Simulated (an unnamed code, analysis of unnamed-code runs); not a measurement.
# Charge state +2 of Fe_Li in LiCl (Fm-3m), part 2 of 2

How does the lattice of LiCl (Fm-3m) respond to Fe_Li at charge +2, and which states lie at the filling edge? The model is a cell of 64 host atoms with 1 Li taken out and 1 Fe put in.

unnamed code; plane-wave PAW DFT, LDA; relaxation and single points of a defect supercell at fixed charge in a uniform background.

So far: Set-up; Relaxing the atoms, LDA.

**3. Single point on the relaxed structure**

Level of this step: plane-wave PAW DFT, LDA; single point of a charged defect supercell on the structure relaxed with LDA (unnamed code).

This run also reports how far each state near the gap is spread, and the spin density at the nuclei.

Contents of qp2_M3.point/input.yaml:

```yaml
crystal:
  checkpoint: "../qp2_M3.relax_smeared.run"
  host: checkpoint
total_charge: 2
basis:
  ecutwfc: 420
  xc_grid: 2
hamiltonian:
  xc: lda
kpoints:
  mp_grid: { grid: [1, 1, 1] }
magnetization:
  spin_polarized: true
  initial_magnetization: 3
  spin_locking: { lock_magnetization: hard }
scf:
  occupations: { method: fermi_dirac, width: 0.01 }
  max_iter: 80
output:
  forces: true
  eigenvalues: true
  charged_corrections:
    epsilon: 3.15
    static_epsilon: 9.36
    defect_position: [0.5, 0.5, 0.5]
  eigenstates: { localisation: true }
  populations: true
  efg: {}
  band_densities: [{ bands: [v1, v1] }, { bands: [c1, c1] }]
  write_density: true
  write_potential: true
  volumetric_format: npy
checkpoint:
  write: "../qp2_M3.point.run"
  compress: false
  write_wavefunctions: false
  write_every: 100000
```

Started as:

```bash
$ dft run input.yaml --threads 4 --pin off --max-ram 7536MiB --backend cpu --events-out ev --progress --plain --runs-dir out
```

Numbers of over 12 decimals in the logs are rounded to 6 here.

The program printed:

```text
[...]
crystal.checkpoint: the structure is that of <dir>, a `relax` run, at its step 8: its result, under lda at a charge of 2 e; 64 atoms read, 1 with a starting moment; no density is read with it (checkpoint.read); crystal.structure_sha256 for this input is
[...]
Crystal: 64 atoms, lattice volume = 978.845 Å³
Basis set: ecut = 420 eV, 19213 PW (Γ), exchange–correlation on 144×144×144 points (8 copies of the dense FFT grid, shifted against one another)
Bands: 231, of which v1, the nominal top of the filled ones, is band 166 counted from 1 (165 counted from 0)
Symmetry: 1 space group operations
[...]
k-points: 1
[...]
Starting moments: Σ|m| = 3 μB on 1 of 64 sites
[...]
SCF iter   1: F=—  HF=-44210.173789 eV  |F-HF|=—  |Δ(HF+E_count)|=         —  Δρ=5.63e-2 (↑3.12e-2 ↓5.63e-2)  dr2=7.58e1  dr2_m=1.92e0  M=3.000 μB ∫|m|=3.058 μB  β_m=0.30  ethr=3.10e-3  ⟨swp⟩=6.0  Hψ=1899  notcnv=0  defer=85
[...]
spin=Collinear: Resta preconditioning applied to the charge; magnetization (m = ρ↑ − ρ↓) channel mixes plain (no charge-response kernel on spin).
SCF iter   2: F=—  HF=-44207.954460 eV  |F-HF|=—  |Δ(HF+E_count)|=    2.22e0  Δρ=1.57e-2 (↑1.43e-2 ↓1.57e-2)  dr2=5.44e0  dr2_m=3.26e-1  M=3.000 μB ∫|m|=3.141 μB  β_m=0.29  ethr=3.10e-3  ⟨swp⟩=4.0  Hψ=900  notcnv=0  defer=114
[...]
SCF iter  12: F=-44205.871206 eV  HF=-44205.871206 eV  |F-HF|=1.33e-8  |Δ(HF+E_count)|=   5.68e-9  Δρ=3.01e-6 (↑3.30e-7 ↓3.01e-6)  dr2=2.67e-8  dr2_m=2.00e-8  M=3.000 μB ∫|m|=3.218 μB  ethr=1.27e-11  ⟨swp⟩=28.0  Hψ=5378  notcnv=0
SCF 1 converged in 12 iterations: F = -44205.871206 eV  dr2 = 2.67e-8
[...]
SCF converged after 12 iterations
Magnetization: 3.0000 μB (167.0000 up, 164.0000 down)
Absolute magnetization: 3.2162 μB (∫|ρ↑−ρ↓|, with the PAW one-centre terms)
[...]
Per-site moments (μB) at R_I (Å): [(-4.258183455059776e-6, 1.030850), (3.2501854022250514e-5, 1.013340), (1.2379346954205283e-5, 1.014400), [... 61 left out ...]
Free energy (F): -44205.871206 eV
[...]
Internal energy: -44205.870541 eV  (E = F + TS)
E sigma→0 (E₀):  -44205.870873 eV
Entropy (-TS):   -0.000665 eV (-0.010 meV/atom)
Fermi energy:    3.682809 (↑ 3.564236, ↓ 3.682809) eV
[...]
--- Forces (eV/Å), atoms counted from 1 ---
  atom   1  Li     0.00068876    -0.00071578     0.00015615
  atom   2  Li    -0.00182225    -0.00046057     0.00048176
  [... 28 atoms left out ...]
  atom  31  Cl    -0.00277327     0.00062105     0.00033597
  [... 10 atoms left out ...]
  atom  42  Li    -0.00090148    -0.00000988     0.00058845
  [... 1 atom left out ...]
  atom  44  Li     0.00050982    -0.00017278     0.00090480
  [... 1 atom left out ...]
  atom  46  Cl     0.00144391     0.00630491     0.00115808
  [... 6 atoms left out ...]
  atom  53  Cl     0.00072142     0.00024523     0.00120469
  [... 3 atoms left out ...]
  atom  57  Fe     0.00143264     0.00046606    -0.00371014
  [... 1 atom left out ...]
  atom  59  Li    -0.00023389    -0.00081701     0.00002846
  [... 1 atom left out ...]
  atom  61  Cl    -0.00006661     0.00062353     0.00340596
  atom  62  Cl     0.00008741    -0.00642427     0.00126468
  atom  63  Cl     0.00078105    -0.00016587     0.00008784
  [... 1 atom left out ...]
  max |Σ_I F_I| component: 1.45e-5 eV/Å
--- PAW observables at the nuclei: V_zz in 10²¹ V/m², potentials from the cell's mean, atoms counted from 1 ---
  [... 60 lines on atoms farther from the defect left out ...]
  atom  31  Cl V_zz =   +14.907755   η = 0.3032   by run symmetry: allowed
            electrostatic potential = -1773.013249 V   contact ρ = 23905.376691 e/Å³   contact ρ_s (e/Å³): all electrons +0.154743, valence +0.160104
  [... 20 lines on atoms farther from the defect left out ...]
  atom  42  Li V_zz =    -0.042365   η = 0.4706   by run symmetry: allowed
[...]
atom  44  Li V_zz =    -0.042380   η = 0.4732   by run symmetry: allowed
[...]
atom  46  Cl V_zz =    +7.554344   η = 0.0007   by run symmetry: allowed
[...]
atom  53  Cl V_zz =   +14.896011   η = 0.3024   by run symmetry: allowed
[...]
atom  57  Fe V_zz =    +9.793571   η = 0.0000   by run symmetry: allowed
[...]
atom  59  Li V_zz =    -0.047668   η = 0.0508   by run symmetry: allowed
[...]
atom  61  Cl V_zz =   +14.910213   η = 0.3035   by run symmetry: allowed
[...]
atom  62  Cl V_zz =    +7.556516   η = 0.0005   by run symmetry: allowed
[...]
atom  63  Cl V_zz =   +14.903258   η = 0.3029   by run symmetry: allowed
[...]
--- Charged-cell corrections in eV (Makov–Payne, q = +2.000 e, ε = 3.150 of the electrons, 9.360 with the ions) ---
[...]
E_corr1          = +2.612592  (monopole, q²α_M/2εL)
  F Makov-Payne    = n/a  (the rows are of the electrons' constant alone; dft place-levels tells what screens the charge)
[...]
--- Band table (eV) ---
[...]
--- Löwdin populations: 64 sites ---
  site symbol       q [e]    m [muB]
     0     Li      2.3335     0.0000
     1     Li      2.3360     0.0000
  [... 28 atoms left out ...]
    30     Cl      7.3470     0.0257
  [... 10 atoms left out ...]
    41     Li      2.3398     0.0007
  [... 1 atom left out ...]
    43     Li      2.3398     0.0007
  [... 1 atom left out ...]
    45     Cl      7.4731     0.1446
  [... 6 atoms left out ...]
    52     Cl      7.3477     0.0257
  [... 3 atoms left out ...]
    56     Fe     15.0429     2.5404
  [... 1 atom left out ...]
    58     Li      2.3406    -0.0003
  [... 1 atom left out ...]
    60     Cl      7.3468     0.0258
    61     Cl      7.4731     0.1446
    62     Cl      7.3473     0.0257
  [... 1 atom left out ...]
  spilling = 0.006473 (of n_electrons = 331.000000)
--- Band densities, each state counted as filled ---
  window                                       electrons  max residual (eV)  cut levels
  bands: [v1, v1]                    1.000000 + 1.000000             1.1e-6           2
  bands: [c1, c1]                    1.000000 + 1.000000             1.8e-5           0
```

The job ended after 26 s (4 threads of Arm Neoverse V2, shared host; peak memory 1.5 GiB).

From eigenstates.tsv, first k-point; energies on the run's zero. The participation number counts the atoms that a state is spread over, of 64; bands count from 0.

```csv
spin,band,energy (eV),occupation,participation,largest share on,share
down,158,2.407,1.00,9.9,Cl5,0.14
down,159,2.408,1.00,9.6,Cl37,0.11
down,160,2.598,1.00,33.5,Cl22,0.05
down,161,2.607,1.00,33.5,Cl7,0.04
down,162,2.607,1.00,33.5,Cl5,0.04
down,163,3.630,0.99,1.7,Fe57,0.77
down,164,3.743,0.00,1.5,Fe57,0.81
down,165,3.743,0.00,1.5,Fe57,0.81
down,166,4.938,0.00,2.1,Fe57,0.67
down,167,5.149,0.00,2.4,Fe57,0.63
down,168,9.071,0.00,52.5,Li25,0.05
up,161,2.426,1.00,19.9,Cl40,0.07
up,162,2.552,1.00,10.1,Fe57,0.27
up,163,2.591,1.00,32.7,Cl22,0.05
up,164,2.602,1.00,33.4,Cl7,0.04
up,165,2.602,1.00,33.4,Cl5,0.04
up,166,3.234,1.00,4.2,Fe57,0.42
up,167,3.894,0.00,3.5,Fe57,0.49
up,168,9.012,0.00,37.9,Fe57,0.09
up,169,9.058,0.00,52.3,Li25,0.05
up,170,9.058,0.00,52.2,Li49,0.05
up,171,9.075,0.00,52.3,Li41,0.04
```

Under LDA at the zone centre alone, the highest filled state is spin down, spread over 2 of 64 atoms, and the lowest empty one, 0.11 eV above it, is spin down, spread over 2 of 64 atoms.

Löwdin populations of the atoms near the centre, and their excess over far atoms of the same element, which can also hold differences between inequivalent host sites (the log counts sites from 0):

```csv
atom,distance from the centre (Å),electrons,excess
Fe57,0.01,15.043,-
Cl63,2.23,7.347,-0.231
Cl61,2.23,7.347,-0.232
Cl53,2.25,7.348,-0.231
Cl31,2.25,7.347,-0.232
Cl46,2.42,7.473,-0.105
Cl62,2.44,7.473,-0.105
Li44,3.63,2.340,0.005
```

The largest moments in the atoms' spheres: Fe57 2.45, Cl62 0.10, Cl46 0.10, Cl61 0.01, Cl31 0.01, Cl63 0.01 μB.

Isotropic hyperfine couplings from the contact spin densities (Fermi contact term with core polarisation, no dipolar part), the largest:

```csv
atom,isotope,distance from the centre (Å),contact spin density (e/Å³),A (MHz)
Fe57,57Fe,0.01,-1.94,-13.9
Cl62,35Cl,2.44,0.542,11.7
Cl46,35Cl,2.42,0.542,11.7
Cl53,35Cl,2.25,0.155,3.4
Cl61,35Cl,2.23,0.155,3.4
Cl31,35Cl,2.25,0.155,3.4
Cl63,35Cl,2.23,0.155,3.4
Li41,7Li,4.96,0.0321,2.8
Li49,7Li,4.96,0.00609,0.5
Li25,7Li,4.96,0.00609,0.5
```

Spin density in the ac plane at fractional y = 0.500, through the centre, with atoms of Li and Cl and Fe within 0.45 Å of it.

Values in e/Å³, 13 rows by 16 columns, each cell a mean:
```
0.0 0.0 0.0 0.0 0.0 0.0 0.0 0.0 0.0 0.0 0.0 0.0 0.0 0.0 0.0 0.0
0.0 0.0 0.0 0.0 0.0 0.0 0.0 0.0 0.0 0.0 0.0 0.0 0.0 0.0 0.0 0.0
0.0 0.0 0.0 0.0 0.0 0.0 0.0 0.0 0.0 0.0 0.0 0.0 0.0 0.0 0.0 0.0
0.0 0.0 0.0 0.0 0.0 0.0 0.0 0.0 0.0 0.0 0.0 0.0 0.0 0.0 0.0 0.0
0.0 0.0 0.0 0.0 0.0 0.0 0.0 0.0 0.0 0.0 0.0 0.0 0.0 0.0 0.0 0.0
0.0 0.0 0.0 0.0 0.0 0.0 0.0 0.2 0.4 0.0 0.0 0.0 0.0 0.0 0.0 0.0
0.0 0.0 0.0 0.0 0.0 0.0 0.0 1.4 2.6 0.1 0.0 0.0 0.0 0.0 0.0 0.0
0.0 0.0 0.0 0.0 0.0 0.0 0.0 0.1 0.1 0.0 0.0 0.0 0.0 0.0 0.0 0.0
0.0 0.0 0.0 0.0 0.0 0.0 0.0 0.0 0.0 0.0 0.0 0.0 0.0 0.0 0.0 0.0
0.0 0.0 0.0 0.0 0.0 0.0 0.0 0.0 0.0 0.0 0.0 0.0 0.0 0.0 0.0 0.0
0.0 0.0 0.0 0.0 0.0 0.0 0.0 0.0 0.0 0.0 0.0 0.0 0.0 0.0 0.0 0.0
0.0 0.0 0.0 0.0 0.0 0.0 0.0 0.0 0.0 0.0 0.0 0.0 0.0 0.0 0.0 0.0
0.0 0.0 0.0 0.0 0.0 0.0 0.0 0.0 0.0 0.0 0.0 0.0 0.0 0.0 0.0 0.0
```
Columns run along a (9.9 Å), rows up along c (9.9 Å). Atoms in or near the plane, at fractional coordinates: Li at (0.00, 0.00), Li at (0.24, 0.24), Cl at (0.00, 0.25), Cl at (0.25, 0.00), Li at (0.00, 0.50), Li at (0.24, 0.76), Cl at (0.00, 0.74), Cl at (0.27, 0.50), Li at (0.50, 0.00), Li at (0.76, 0.24), Cl at (0.50, 0.27), Cl at (0.74, 0.00), Fe at (0.50, 0.50), Li at (0.76, 0.76) and more.

Electrostatic potential energy in the ac plane at fractional y = 0.500, through the centre, with atoms of Li and Cl and Fe within 0.45 Å of it. With pseudopotentials it is smooth inside the atoms' cores, unlike the true potential.

Values in eV, 13 rows by 16 columns, each cell a mean:
```
-12   4   4 -23 -33  -5   5  -8 -12   3   2 -27 -31  -1   6  -7
  5   7   7   4   3   7   8   6   5   7   8   4   3   7   8   5
-29  -2   4 -13 -13   4   5 -13 -18   2   6  -7 -17   1   4 -23
-43  -8   4 -13 -13   4   0 -40 -47 -10   5  -7 -18   0   1 -36
 -2   6   7   5   5   7   5 -10 -15   3   7   5   5   7   7   0
 -5   5   7  -6 -23  -8   2 -19 -25  -2  -2 -22 -13   5   6  -2
-25   0   4 -25 -49 -29  -6 -43 -48 -15 -16 -48 -37   1   4 -17
  1   6   7   1 -11  -1   4 -10 -14   2   3 -10  -4   7   7   2
-12   4   7   3   3   7   4 -19 -26  -1   7   4   3   6   6  -7
-46 -10   3 -19 -19   3   0 -39 -46  -9   5 -11 -24  -1   0 -40
-17   2   5  -6  -7   5   6  -4  -7   5   6  -2  -9   3   5 -12
  4   7   7   2   0   6   7   5   4   7   7   1   0   7   8   5
-20   2   3 -31 -43 -10   4 -14 -20   2  -1 -36 -40  -4   5 -13
```
Columns run along a (9.9 Å; values clipped at the 3rd and 97th percentile), rows up along c (9.9 Å). Atoms in or near the plane, at fractional coordinates: Li at (0.00, 0.00), Li at (0.24, 0.24), Cl at (0.00, 0.25), Cl at (0.25, 0.00), Li at (0.00, 0.50), Li at (0.24, 0.76), Cl at (0.00, 0.74), Cl at (0.27, 0.50), Li at (0.50, 0.00), Li at (0.76, 0.24), Cl at (0.50, 0.27), Cl at (0.74, 0.00), Fe at (0.50, 0.50), Li at (0.76, 0.76) and more.

Valence density in the ac plane at fractional y = 0.500, through the centre, with atoms of Li and Cl and Fe within 0.45 Å of it. It is the smooth field of the valence electrons, not physical close to the nuclei.

Ten steps, logarithmic in the rise over the least value, from '0' (0 e/Å³) to '9' (27 e/Å³), each cell a mean:
```
5300134343101453002333421014
0000123332000000001233310000
0000011110000000000111100000
2110000000000111000000000012
4321014410012332100034300133
2431036630023434310057500233
3431014410024314310035300233
3320000000013443210000000123
2100000000012332100000000011
0000011221111222101222100000
3100023443213665212344310002
7400124224325997323313310016
5300024334225897323434310014
1000012332112443112333210000
1000001111001222100111000001
2210000000012333200000000012
4321002200023334310012100134
1431026620024324310046500233
3431026620013333210046500234
3210002200001221100012100123
1100000000000000000000000001
0000012221000000000122210000
3100134432100231001344320002
7400233133102674012432431016
```
Columns run along a (9.9 Å), rows up along c (9.9 Å). Atoms in or near the plane, at fractional coordinates: Li at (0.00, 0.00), Li at (0.24, 0.24), Cl at (0.00, 0.25), Cl at (0.25, 0.00), Li at (0.00, 0.50), Li at (0.24, 0.76), Cl at (0.00, 0.74), Cl at (0.27, 0.50), Li at (0.50, 0.00), Li at (0.76, 0.24), Cl at (0.50, 0.27), Cl at (0.74, 0.00), Fe at (0.50, 0.50), Li at (0.76, 0.76) and more.

From the caveats of place-levels on the LDA run of this state at the zone centre alone, each cut to its opening words:

- charge +2 (3 μB): it parts from the run that its charge is read beside by 2 carriers, of which the mean alone is read, by its potential at epsilon 3.15, taken for that of held [...]
- charge +2 (3 μB): its only k-point is the zone centre, where a defect's energies can be off by tenths of an eV or more
- charge +2 (3 μB): flagged: stability check not made

**4. Outcome**

| Quantity | Value |
| --- | --- |
| charge | +2 |
| total moment | 3.00 μB, locked in the input |
| energy over the lowest state of this charge, uncorrected | 0.29 eV |
| energy gained in the first finished relaxation of this state as set up | 1.39 eV, from the randomly displaced start |
| largest displacement from the ideal sites | 0.24 Å |
| neighbours of Fe57 | Cl 2.24, Cl 2.24, Cl 2.24, Cl 2.24, Cl 2.43, Cl 2.43 Å |
| move of Fe57 off its site | 0.00 Å |
| highest filled state at the first k-point | spin down, spread over 2 of 64 atoms |
| lowest empty state at the first k-point | 0.11 eV above it, spin down, spread over 2 of 64 atoms |
| largest moment in an atom's sphere | 2.45 μB on Fe57 |
| largest contact hyperfine coupling | -13.9 MHz (57Fe, Fe57) |

In words: At charge +2 the cell relaxes by 1.39 eV from its start (a figure that depends in part on that start) in its first finished relaxation; after the last one (LDA) atoms stand up to 0.24 Å from the ideal sites; at the first k-point the highest filled state is spread over 2 of 64 atoms and the lowest empty one lies 0.11 eV above it. place-levels (LDA) holds charge +2 at 5 μB (lowest) and 3 μB (0.26 eV over the lowest). Another run of this charge, with another spin or start, lies 0.29 eV lower under LDA at the zone centre alone, so this is not the ground state. The energy fell by 1.385 eV from the randomly displaced start; against the sites as typed, Cl61 ends farthest off, by 0.24 Å, once the mean shift is taken out. What this leaves open: sampling at the zone centre alone can move energies of charged and open-shell states by tenths of an eV or more in cells of this size; LDA makes the gap too small and tends to spread out bound carriers.

[Logs are printed without paths, hosts, clocks, repeated set-up lines and the standing remarks that a program may print on its own settings, such as how far it seeks lower states.]

[Hosts, paths, dates, database ids (printed as entryN), source tags and the programs' standing remarks are cut or masked in the printed files.]

[A defect's name tells the site on which it was built; relaxed atoms can leave that site.]

[For some hosts the program warned that the k-mesh of the response run may be too coarse for force constants and the static dielectric constant; such warnings are not shown here.]
